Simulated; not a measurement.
Entries from a set of simulations; values are calculated unless marked as measured.

```json
{"subject": "PbS after a short run at 150 K: unfolded bands", "lattice_ang": [[0.0, -5.9315, -5.9315], [5.9315, 5.9315, 0.0], [5.9315, 0.0, 5.9315]], "atoms": [["Pb", 0.5026, 0.9983, 0.0041], ["Pb", 0.5085, 0.5093, 0.9995], ["Pb", 0.4918, 0.9959, 0.5007], ["Pb", 0.5038, 0.5109, 0.4988], ["Pb", 0.9996, 0.0027, 0.9936], ["Pb", 0.0024, 0.4967, 0.0006], ["Pb", 0.004, 0.0041, 0.4942], ["Pb", 0.9946, 0.4868, 0.5099], ["S", 0.245, 0.2597, 0.2482], ["S", 0.2487, 0.7583, 0.2333], ["S", 0.2541, 0.2609, 0.732], ["S", 0.2748, 0.7597, 0.7503], ["S", 0.7677, 0.2496, 0.2446], ["S", 0.7543, 0.7546, 0.2357], ["S", 0.7481, 0.2397, 0.7495], ["S", 0.7243, 0.7512, 0.7367]], "method": "DFT, PBE, plane-wave PAW, default files, scalar-relativistic", "program": "unnamed code", "settings_of_one_run": "cutoff 420 eV, 4×4×4 k-mesh, Fermi-Dirac occupations, smearing width 0.02 eV, photon energies (21.2, 40.8, 1486.7, 2150, 5414.7) eV, gaussian fwhm 0.15 eV, lorentzian fwhm at zero 0.1 eV, sample temperature 20 K, light linear, emission gaussian fwhm 0.3 eV, DOS method Gaussian, spectral half width 0.2 eV, supercell matrix ([-2, 0, 0], [0, 0, 2], [0, 2, 0]), paw", "cost": "3 runs, 23 min in all on 2 threads of Arm Neoverse V1, shared host (the runs of this entry)", "notes": "At 1486.7 eV the valence spectrum has its highest listed peaks within 13 eV at 2.4 eV (S 3p), 7.7 eV (Pb 6s), 8.1 eV (Pb 6s) and 12.1 eV (S 3s), and the deeper Pb 5d line at 16.8 eV is higher still (without the spin–orbit splitting that a measurement shows). Spin–orbit coupling is left out, which matters for the heavy atoms here. Semilocal Kohn–Sham gaps are too small.", "results": {"least_gap_of_the_main_run_on_its_meshes_and_path": "0.38 eV", "valence_top_among_the_solved_points": "0.00 eV, weight 0.48 at (0.00, 0.50, 0.00) of the small cell's zone", "conduction_bottom_among_the_solved_points": "0.38 eV, weight 0.47 at (0.00, 0.00, 0.50) of the small cell's zone", "weight_of_the_stored_levels_near_the_edges_6_ev_each_way_at_most_held_by_levels_of_under_half_a_state": "43 %, in 15.2 levels a point", "strongest_listed_peak_within_13_ev_of_the_zero_at_1486p7_ev": "12.1 eV binding, mostly S 3s", "strongest_listed_peak_within_13_ev_of_the_zero_at_21p2_ev": "2.4 eV binding, mostly S 3p"}}
```

[Logs are printed without paths, hosts, clocks, repeated set-up lines and the standing remarks that a program may print on its own settings, such as how far it seeks lower states.]

[Hosts, paths, dates, database ids (printed as entryN), source tags and the programs' standing remarks are cut or masked in the printed files.]

[Maps of the electrostatic potential energy from the program leave out the sawtooth potential of an applied field or a dipole correction, so their vacuum need not be flat; work functions include it.]
